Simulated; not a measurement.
# Rb2MnF5: paramagnetic NMR shifts

Aim: the shifts that the unpaired electrons of Mn give to the NMR lines of 19F and 87Rb in Rb2MnF5 at 298 K.

Program: an electronic-structure code. Level of theory: DFT, PBEsol+U, plane-wave PAW, default files (PAW set soft_2), collinear spin, scalar-relativistic. Results are calculated unless marked as measured.

## 1. The starting structure

Symmetry: P4/mmm, No. 123, tetragonal system. Conventional cell: a = 5.985 Å, b = 5.985 Å, c = 4.164 Å, α = 90.00°, β = 90.00°, γ = 90.00°. Rb has 10 F at 2.98 to 2.99 Å nearest. Nearest to Mn lie 6 F at 1.87 to 2.08 Å. F has 1 Mn at 1.87 Å and 4 Rb at 2.98 Å nearest. F has 2 Mn at 2.08 Å and 4 Rb at 2.99 Å nearest. Farther neighbours and most contacts between anions are not listed.

The cell is a computed entry of the Materials Project; it need not be the form that is stable at ambient conditions. The run's cell holds 16 atoms, a multiple of the primitive cell, so that one ion can be reversed against another. The atoms were relaxed beforehand at this level of theory at fixed cell, with all moments parallel.

## 2. The ferromagnetic state

With all Mn moments parallel, the spin density at each nucleus is that of the fully magnetised paramagnet. A Hubbard U holds the open shell closer to the ion than the plain functional does, which changes how much spin reaches the ligands.

input.yaml reads:

```yaml
crystal:
  lattice:
    - [0.0, 0.0, 8.32743964]
    - [5.98546436, 0.0, 0.0]
    - [0.0, 5.98546436, 0.0]
  atoms:
    - { symbol: Rb, position: [0.25, 0.5, 0.0] }
    - { symbol: Rb, position: [0.75, 0.5, 0.0] }
    - { symbol: Rb, position: [0.25, 0.0, 0.5] }
    - { symbol: Rb, position: [0.75, 0.0, 0.5] }
    - { symbol: Mn, position: [0.0, 0.0, 0.0], spin: 4.0 }
    - { symbol: Mn, position: [0.5, 0.0, 0.0], spin: 4.0 }
    - { symbol: F, position: [0.0, 0.77948169, 0.22051831] }
    - { symbol: F, position: [0.5, 0.77948169, 0.22051831] }
    - { symbol: F, position: [0.0, 0.22051831, 0.22051831] }
    - { symbol: F, position: [0.5, 0.22051831, 0.22051831] }
    - { symbol: F, position: [0.0, 0.22051831, 0.77948169] }
    - { symbol: F, position: [0.5, 0.22051831, 0.77948169] }
    - { symbol: F, position: [0.0, 0.77948169, 0.77948169] }
    - { symbol: F, position: [0.5, 0.77948169, 0.77948169] }
    - { symbol: F, position: [0.25, 0.0, 0.0] }
    - { symbol: F, position: [0.75, 0.0, 0.0] }
magnetization:
  spin_polarized: true
kpoints:
  mp_grid: { grid: [3, 4, 4] }
scf:
  lower_state_search: "off"
  occupations: { method: fermi_dirac, width: 0.02 }
hamiltonian:
  xc: pbesol
  hubbard: [{ species: Mn, l: d, u_eff: 3.9 }]
output:
  efg:
    contact_densities: true
    quadrupole_moments_barn: { Rb: 0.1335, Mn: 0.33 }
  forces: false
  write_density: true
  write_potential: true
  elf: true
  volumetric_format: npy
```

On the command line:

```bash
> dft run input.yaml --threads 4 --pin off --max-ram 8192MiB --backend cpu --events-out ev --progress --plain --runs-dir out
```

Numbers of over 12 decimals in the logs are rounded to 6 here.

The program printed:

```text
[a pick of lines, long numbers rounded; other set-up, energy and force rows are left out]
Functional definition: PBEsol
Crystal: 16 atoms, lattice volume = 298.337 Å³
Basis set: ecut = 420 eV, 5807 PW (Γ)
Symmetry: 32 space group operations
Magnetic group: BNS 123.339 (UNI 999), of the structure as read, at distance tolerance 6.7e-5 Å
k-points: 12 of 48
Functional: x = pbesol(κ = 0.804, μ = 0.123457), c = pbesol(β = 0.046)
SCF iter   1: F=—  HF=-28655.611893 eV  |F-HF|=—  |Δ(HF+E_count)|=         —  Δρ=2.55e-1 (↑1.32e-1 ↓2.55e-1)  dr2=4.32e2  dr2_m=1.51e1  M=3.823 μB ∫|m|=4.218 μB  β_m=0.30  ethr=3.10e-3  ⟨swp⟩=6.8  Hψ=8692  notcnv=0  defer=47
preconditioner: auto → Kerker (q_TF=auto, 2.393 Å⁻¹)  [metal: Δε(μ)=0.004 eV  Ē_g=12.893 eV  σ=0.020 eV  W_gap=0.05  n_scr=66 (ndim 8)  ℏωp=22.8 eV  f_vac=0.142  D(μ)=50.50/eV (n_scr^D=854)]
SCF iter   2: F=—  HF=-28626.097030 eV  |F-HF|=—  |Δ(HF+E_count)|=    2.95e1  Δρ=5.51e-2 (↑5.51e-2 ↓5.27e-2)  dr2=2.23e1  dr2_m=6.90e-1  M=8.000 μB ∫|m|=8.339 μB  β_m=0.30  ethr=3.10e-3  ⟨swp⟩=4.7  Hψ=6070  notcnv=0  defer=257
SCF iter   3: F=—  HF=-28622.959175 eV  |F-HF|=—  |Δ(HF+E_count)|=    3.14e0  Δρ=3.41e-2 (↑2.91e-2 ↓3.41e-2)  dr2=8.67e0  dr2_m=5.28e-1  M=8.000 μB ∫|m|=8.447 μB  β_m=0.30  ethr=3.10e-3  ⟨swp⟩=3.8  Hψ=4465  notcnv=0  defer=270
SCF iter   4: F=—  HF=-28622.273996 eV  |F-HF|=—  |Δ(HF+E_count)|=   6.85e-1  Δρ=2.16e-2 (↑1.69e-2 ↓2.16e-2)  dr2=4.02e0  dr2_m=3.67e-1  M=8.000 μB ∫|m|=8.484 μB  β_m=0.50  ethr=3.10e-3  ⟨swp⟩=3.2  Hψ=4369  notcnv=0  defer=278
SCF iter   5: F=—  HF=-28621.998944 eV  |F-HF|=—  |Δ(HF+E_count)|=   2.75e-1  Δρ=8.55e-3 (↑7.36e-3 ↓8.55e-3)  dr2=1.33e0  dr2_m=4.09e-2  M=8.000 μB ∫|m|=8.444 μB  β_m=0.65  ethr=2.96e-3  ⟨swp⟩=3.4  Hψ=3624  notcnv=0  defer=271
SCF iter   6: F=—  HF=-28621.637260 eV  |F-HF|=—  |Δ(HF+E_count)|=   3.62e-1  Δρ=4.01e-3 (↑3.60e-3 ↓4.01e-3)  dr2=2.93e-1  dr2_m=5.13e-3  M=8.000 μB ∫|m|=8.389 μB  β_m=0.83  ethr=9.81e-4  ⟨swp⟩=3.2  Hψ=3968  notcnv=0  defer=271
SCF iter   7: F=—  HF=-28621.626962 eV  |F-HF|=—  |Δ(HF+E_count)|=   1.03e-2  Δρ=2.60e-3 (↑2.60e-3 ↓2.35e-3)  dr2=1.07e-1  dr2_m=1.78e-4  M=8.000 μB ∫|m|=8.377 μB  β_m=0.87  ethr=2.16e-4  ⟨swp⟩=2.8  Hψ=3364  notcnv=0  defer=290
SCF iter   8: F=—  HF=-28621.630922 eV  |F-HF|=—  |Δ(HF+E_count)|=   3.96e-3  Δρ=9.80e-4 (↑9.80e-4 ↓8.42e-4)  dr2=2.86e-2  dr2_m=9.13e-5  M=8.000 μB ∫|m|=8.376 μB  β_m=0.94  ethr=7.89e-5  ⟨swp⟩=3.1  Hψ=3184  notcnv=0  defer=290
preconditioner: auto → Resta (q_TF=auto, 2.393 Å⁻¹)  ε∞=3.2  [insulator: Δε(μ)=1.326 eV  Ē_g=15.828 eV  σ=0.020 eV  W_gap=1.00  n_scr=66 (ndim 8)  ℏωp=23.6 eV  f_vac=0.212  D(μ)=0.00/eV (n_scr^D=0)  ε∞_Penn≈3.2]
SCF iter   9: F=—  HF=-28621.650077 eV  |F-HF|=—  |Δ(HF+E_count)|=   1.92e-2  Δρ=5.32e-4 (↑5.32e-4 ↓4.89e-4)  dr2=4.31e-3  dr2_m=1.81e-5  M=8.000 μB ∫|m|=8.374 μB  β_m=0.97  ethr=2.10e-5  ⟨swp⟩=3.7  Hψ=3229  notcnv=0  defer=290
SCF iter  10: F=—  HF=-28621.655556 eV  |F-HF|=—  |Δ(HF+E_count)|=   5.48e-3  Δρ=3.48e-4 (↑3.48e-4 ↓3.03e-4)  dr2=9.88e-4  dr2_m=5.30e-6  M=8.000 μB ∫|m|=8.377 μB  β_m=0.89  ethr=3.17e-6  ⟨swp⟩=3.3  Hψ=3471  notcnv=0  defer=290
SCF iter  11: F=—  HF=-28621.655769 eV  |F-HF|=—  |Δ(HF+E_count)|=   2.14e-4  Δρ=2.04e-4 (↑1.97e-4 ↓2.04e-4)  dr2=2.97e-4  dr2_m=1.47e-6  M=8.000 μB ∫|m|=8.377 μB  β_m=0.73  ethr=7.27e-7  ⟨swp⟩=2.3  Hψ=3293  notcnv=0  defer=290
SCF iter  12: F=—  HF=-28621.655722 eV  |F-HF|=—  |Δ(HF+E_count)|=   4.68e-5  Δρ=3.34e-5 (↑3.34e-5 ↓3.13e-5)  dr2=9.10e-6  dr2_m=1.04e-7  M=8.000 μB ∫|m|=8.377 μB  β_m=0.86  ethr=2.19e-7  ⟨swp⟩=2.1  Hψ=3178  notcnv=0  defer=290
SCF iter  13: F=—  HF=-28621.655536 eV  |F-HF|=—  |Δ(HF+E_count)|=   1.87e-4  Δρ=1.56e-5 (↑1.56e-5 ↓1.03e-5)  dr2=1.68e-6  dr2_m=4.16e-8  M=8.000 μB ∫|m|=8.377 μB  β_m=0.89  ethr=6.69e-9  ⟨swp⟩=2.0  Hψ=3305  notcnv=0  defer=290
SCF iter  14: F=—  HF=-28621.655536 eV  |F-HF|=—  |Δ(HF+E_count)|=   1.96e-7  Δρ=8.85e-6 (↑8.85e-6 ↓5.56e-6)  dr2=5.43e-7  dr2_m=1.04e-8  M=8.000 μB ∫|m|=8.377 μB  β_m=0.89  ethr=1.23e-9  ⟨swp⟩=2.0  Hψ=3254  notcnv=0  defer=290
SCF iter  15: F=-28621.655536 eV  HF=-28621.655536 eV  |F-HF|=2.28e-8  |Δ(HF+E_count)|=   4.08e-8  Δρ=2.65e-6 (↑2.65e-6 ↓1.63e-6)  dr2=5.58e-8  dr2_m=1.09e-9  M=8.000 μB ∫|m|=8.377 μB  ethr=7.35e-11  ⟨swp⟩=11.1  Hψ=9341  notcnv=0
SCF 1 converged in 15 iterations: F = -28621.655536 eV  dr2 = 5.58e-8
SCF converged after 15 iterations
Magnetization: 8.0000 μB (72.0000 up, 64.0000 down)
Absolute magnetization: 8.3973 μB (∫|ρ↑−ρ↓|, with the PAW one-centre terms)
Per-site moments (μB) at R_I (Å): [(0.000467173, 1.228851), (0.000467173, 1.228851), (0.000467173, 1.228851), (0.000467173, 1.228851), (3.280078, 0.769984), (3.280078, 0.769984), (0.00281621, 0.769984), (0.00281621, 0.769984), (0.00281621, 0.769984), (0.00281621, 0.769984), (0.00281621, 0.769984), (0.00281621, 0.769984), (0.00281621, 0.769984), (0.00281621, 0.769984), (0.093935, 0.858767212875), (0.093935, 0.858767)]
Free energy (F): -28621.655536 eV
Fermi energy:    4.355993 eV
--- PAW observables at the nuclei: V_zz in 10²¹ V/m², potentials from the cell's mean, atoms counted from 1 ---
  atom   1  Rb V_zz =    +5.003735   η = 0.1380   by run symmetry: allowed   C_q = +16.1521 MHz
            electrostatic potential = -5304.428680 V   contact ρ = 361340.492169 e/Å³   contact ρ_s (e/Å³): all electrons +0.029369, valence +0.029240
  atom   2  Rb V_zz =    +5.003735   η = 0.1380   by run symmetry: allowed   C_q = +16.1521 MHz
            electrostatic potential = -5304.428680 V   contact ρ = 361340.492169 e/Å³   contact ρ_s (e/Å³): all electrons +0.029369, valence +0.029240
  atom   3  Rb V_zz =    +5.003735   η = 0.1380   by run symmetry: allowed   C_q = +16.1521 MHz
            electrostatic potential = -5304.428680 V   contact ρ = 361340.492169 e/Å³   contact ρ_s (e/Å³): all electrons +0.029369, valence +0.029240
  atom   4  Rb V_zz =    +5.003735   η = 0.1380   by run symmetry: allowed   C_q = +16.1521 MHz
            electrostatic potential = -5304.428680 V   contact ρ = 361340.492169 e/Å³   contact ρ_s (e/Å³): all electrons +0.029369, valence +0.029240
  atom   5  Mn V_zz =    -5.982472   η = 0.0000   by run symmetry: allowed   C_q = -47.7363 MHz
            electrostatic potential = -3022.352579 V   contact ρ = 87588.025294 e/Å³   contact ρ_s (e/Å³): all electrons -3.003162, valence +5.518647
  atom   6  Mn V_zz =    -5.982472   η = 0.0000   by run symmetry: allowed   C_q = -47.7363 MHz
            electrostatic potential = -3022.352579 V   contact ρ = 87588.025294 e/Å³   contact ρ_s (e/Å³): all electrons -3.003162, valence +5.518647
  atom   7  F  V_zz =    +9.177571   η = 0.1341   by run symmetry: allowed
            electrostatic potential = -735.440097 V   contact ρ = 3109.706835 e/Å³   contact ρ_s (e/Å³): all electrons +0.090355, valence +0.101982
  atom   8  F  V_zz =    +9.177571   η = 0.1341   by run symmetry: allowed
            electrostatic potential = -735.440097 V   contact ρ = 3109.706835 e/Å³   contact ρ_s (e/Å³): all electrons +0.090355, valence +0.101982
  atom   9  F  V_zz =    +9.177571   η = 0.1341   by run symmetry: allowed
            electrostatic potential = -735.440097 V   contact ρ = 3109.706835 e/Å³   contact ρ_s (e/Å³): all electrons +0.090355, valence +0.101982
  atom  10  F  V_zz =    +9.177571   η = 0.1341   by run symmetry: allowed
            electrostatic potential = -735.440097 V   contact ρ = 3109.706835 e/Å³   contact ρ_s (e/Å³): all electrons +0.090355, valence +0.101982
  atom  11  F  V_zz =    +9.177571   η = 0.1341   by run symmetry: allowed
            electrostatic potential = -735.440097 V   contact ρ = 3109.706835 e/Å³   contact ρ_s (e/Å³): all electrons +0.090355, valence +0.101982
  atom  12  F  V_zz =    +9.177571   η = 0.1341   by run symmetry: allowed
            electrostatic potential = -735.440097 V   contact ρ = 3109.706835 e/Å³   contact ρ_s (e/Å³): all electrons +0.090355, valence +0.101982
  atom  13  F  V_zz =    +9.177571   η = 0.1341   by run symmetry: allowed
            electrostatic potential = -735.440097 V   contact ρ = 3109.706835 e/Å³   contact ρ_s (e/Å³): all electrons +0.090355, valence +0.101982
  atom  14  F  V_zz =    +9.177571   η = 0.1341   by run symmetry: allowed
            electrostatic potential = -735.440097 V   contact ρ = 3109.706835 e/Å³   contact ρ_s (e/Å³): all electrons +0.090355, valence +0.101982
  atom  15  F  V_zz =    +6.385500   η = 0.0000   by run symmetry: allowed
            electrostatic potential = -735.621448 V   contact ρ = 3109.259772 e/Å³   contact ρ_s (e/Å³): all electrons +1.201195, valence +1.438224
  atom  16  F  V_zz =    +6.385500   η = 0.0000   by run symmetry: allowed
            electrostatic potential = -735.621448 V   contact ρ = 3109.259772 e/Å³   contact ρ_s (e/Å³): all electrons +1.201195, valence +1.438224
--- Band table (eV; the first three rows and the last of 24) ---
  k-point 0 ↑: bands = ["-77.9561", "-77.9560", "-46.9202", "-46.9202", "-46.9202", "-46.9202", "-46.5061", "-46.5039", "-21.4373", "-21.3828", "-21.3647", "-21.3444", "-18.8558", "-18.8146", "-18.4695", "-18.4272", "-18.3798", "-18.3798", "-18.3680", "-18.3680", "-18.3515", "-18.3464", "-5.8424", "-5.8413", "-5.8413", "-5.6432", "-5.6432", "-5.5247", "-5.5247", "-5.5231", "-5.4611", "-5.4406", "-5.4406", "-5.2899",  [...]
  k-point 1 ↑: bands = ["-77.9561", "-77.9560", "-46.9202", "-46.9202", "-46.9202", "-46.9202", "-46.5061", "-46.5039", "-21.4250", "-21.3766", "-21.3733", "-21.3495", "-18.8691", "-18.8016", "-18.4664", "-18.4320", "-18.3823", "-18.3768", "-18.3759", "-18.3669", "-18.3545", "-18.3474", "-5.7927", "-5.7862", "-5.7424", "-5.6261", "-5.6108", "-5.5562", "-5.5409", "-5.5262", "-5.4929", "-5.4642", "-5.4391", "-5.3183",  [...]
  k-point 2 ↑: bands = ["-77.9561", "-77.9560", "-46.9202", "-46.9202", "-46.9202", "-46.9202", "-46.5061", "-46.5039", "-21.4012", "-21.3932", "-21.3636", "-21.3615", "-18.8822", "-18.7876", "-18.4625", "-18.4368", "-18.3976", "-18.3730", "-18.3725", "-18.3658", "-18.3586", "-18.3485", "-5.7140", "-5.6889", "-5.6300", "-5.5949", "-5.5941", "-5.5816", "-5.5754", "-5.5720", "-5.5310", "-5.5238", "-5.3865", "-5.3773",  [...]
  k-point 11 ↓: bands = ["-73.7108", "-73.7107", "-43.0152", "-43.0152", "-43.0151", "-43.0151", "-41.8530", "-41.8511", "-21.3840", "-21.3840", "-21.3670", "-21.3670", "-18.7967", "-18.7231", "-18.3467", "-18.3447", "-18.3447", "-18.3426", "-18.3317", "-18.3317", "-18.2366", "-18.1990", "-5.7323", "-5.7018", "-5.6498", "-5.5648", "-5.5641", "-5.5641", "-5.4488", "-5.4423", "-5.4347", "-5.4347", "-5.4189", "-5.3831", [...]
Occupation matrices written to <dir>
```

Wall time 17 s (4 threads of Arm Neoverse V2, shared host); peak memory 1.2 GiB.

The cell holds 8.00 μB on 2 Mn, so S = 2.00. The contact field is B = (2μ₀/3) μB ρ_s, 7.769 T for 1 e/Å³, and A_iso = γB/(2πS) sums over all ions. The valence part leaves out the polarisation of the shells that the files keep in the core (H has none; for Li and Na most or all inner electrons count as valence):

```csv
site,atom,atoms in cell,links to Mn,field (T),valence part (T),A_iso (MHz)
F(1),7,8,bonded to 1 Mn at 1.87 Å,0.702,0.792,14.1
F(2),15,2,bonded to 2 Mn at 2.08 Å,9.33,11.2,187
Rb,1,4,4 Mn through links of 90 to 95° (12),0.228,0.227,1.60
```

Spin density in the ac plane at fractional y = 0.000, with atoms of Rb and Mn and F within 0.2 Å of it.

Ten even steps from '_' (0.0 e/Å³) to '@' (6.8 e/Å³), each cell a mean:
```
**::________________::**++..______________..==
..____________________....__________________..
______________________________________________
______________________________________________
______________________________________________
______________________________________________
______________________________________________
______________________________________________
______________________________________________
______________________________________________
______________________________________________
______________________________________________
______________________________________________
______________________________________________
--..________________..--::__________________::
@@==________________--@@##..______________..##
```
Columns run along a (8.3 Å), rows up along c (6.0 Å). Atoms in or near the plane, at fractional coordinates: Rb at (0.25, 0.50), Rb at (0.75, 0.50), Mn at (0.00, 0.00), Mn at (0.50, 0.00), F at (0.25, 0.00), F at (0.75, 0.00).

[end of part 1 of 2]

[Logs are printed without paths, hosts, clocks, repeated set-up lines and the standing remarks that a program may print on its own settings, such as how far it seeks lower states.]

[Hosts, paths, dates, database ids (printed as entryN), source tags and the programs' standing remarks are cut or masked in the printed files.]
